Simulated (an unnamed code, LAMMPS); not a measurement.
# Settings and their price: glassy 85SiO2-15Na2O (mol %) (141 atoms)

Density of this cell: 2.42 g/cm³. The cell holds 141 atoms: 40 Si, 14 Na and 87 O. Cell: a = 12.484 Å, b = 12.484 Å, c = 12.484 Å, α = 90.0°, β = 90.0°, γ = 90.0°. 141 atoms (40 Si, 14 Na, 87 O) placed at random at 2.32 g/cm³, melted at 4000 K for 10 ps at fixed volume with the Morse and Coulomb pair potential with partial charges (Pedone, Malavasi, Menziani, Cormack and Segre, J. Phys. Chem. B 110, 11780 (2006)). Quenched from 4000 K to 300 K at 100 K/ps and fixed volume, held 10 ps at zero pressure.

Geometry: as built.

Reference run: Kohn-Sham DFT, PBE, PAW (set soft_2), plane waves (unnamed code), cutoff 420 eV, Γ point, fixed occupations.

- r.m.s. force component: 1.473 eV/Å
- pressure: 5.219 GPa
- gap (highest filled to lowest empty level): 2.055 eV
- SCF cycles: 10
- time: 19 s on 4 threads of AMD EPYC 9R45, shared host

Variants, in no order:
A. functional revPBE
B. functional PBE0
C. own harder PAW set (930 eV)
D. k-mesh 2×2×2
E. cutoff 500 eV

Q: Order the variants from the smallest to the largest r.m.s. change of the forces.

E, D, C, A, B.

| variant | Δ force, r.m.s. (meV/Å) | share of r.m.s. force (%) |
| --- | --- | --- |
| E. cutoff 500 eV | 0.501 | 0.034 |
| D. k-mesh 2×2×2 | 1.08 | 0.0732 |
| C. own harder PAW set (930 eV) | 7.03 | 0.477 |
| A. functional revPBE | 48.1 | 3.27 |
| B. functional PBE0 | 173 | 11.8 |

[Hosts, paths, dates, database ids (printed as entryN), source tags and the programs' standing remarks are cut or masked in the printed files.]
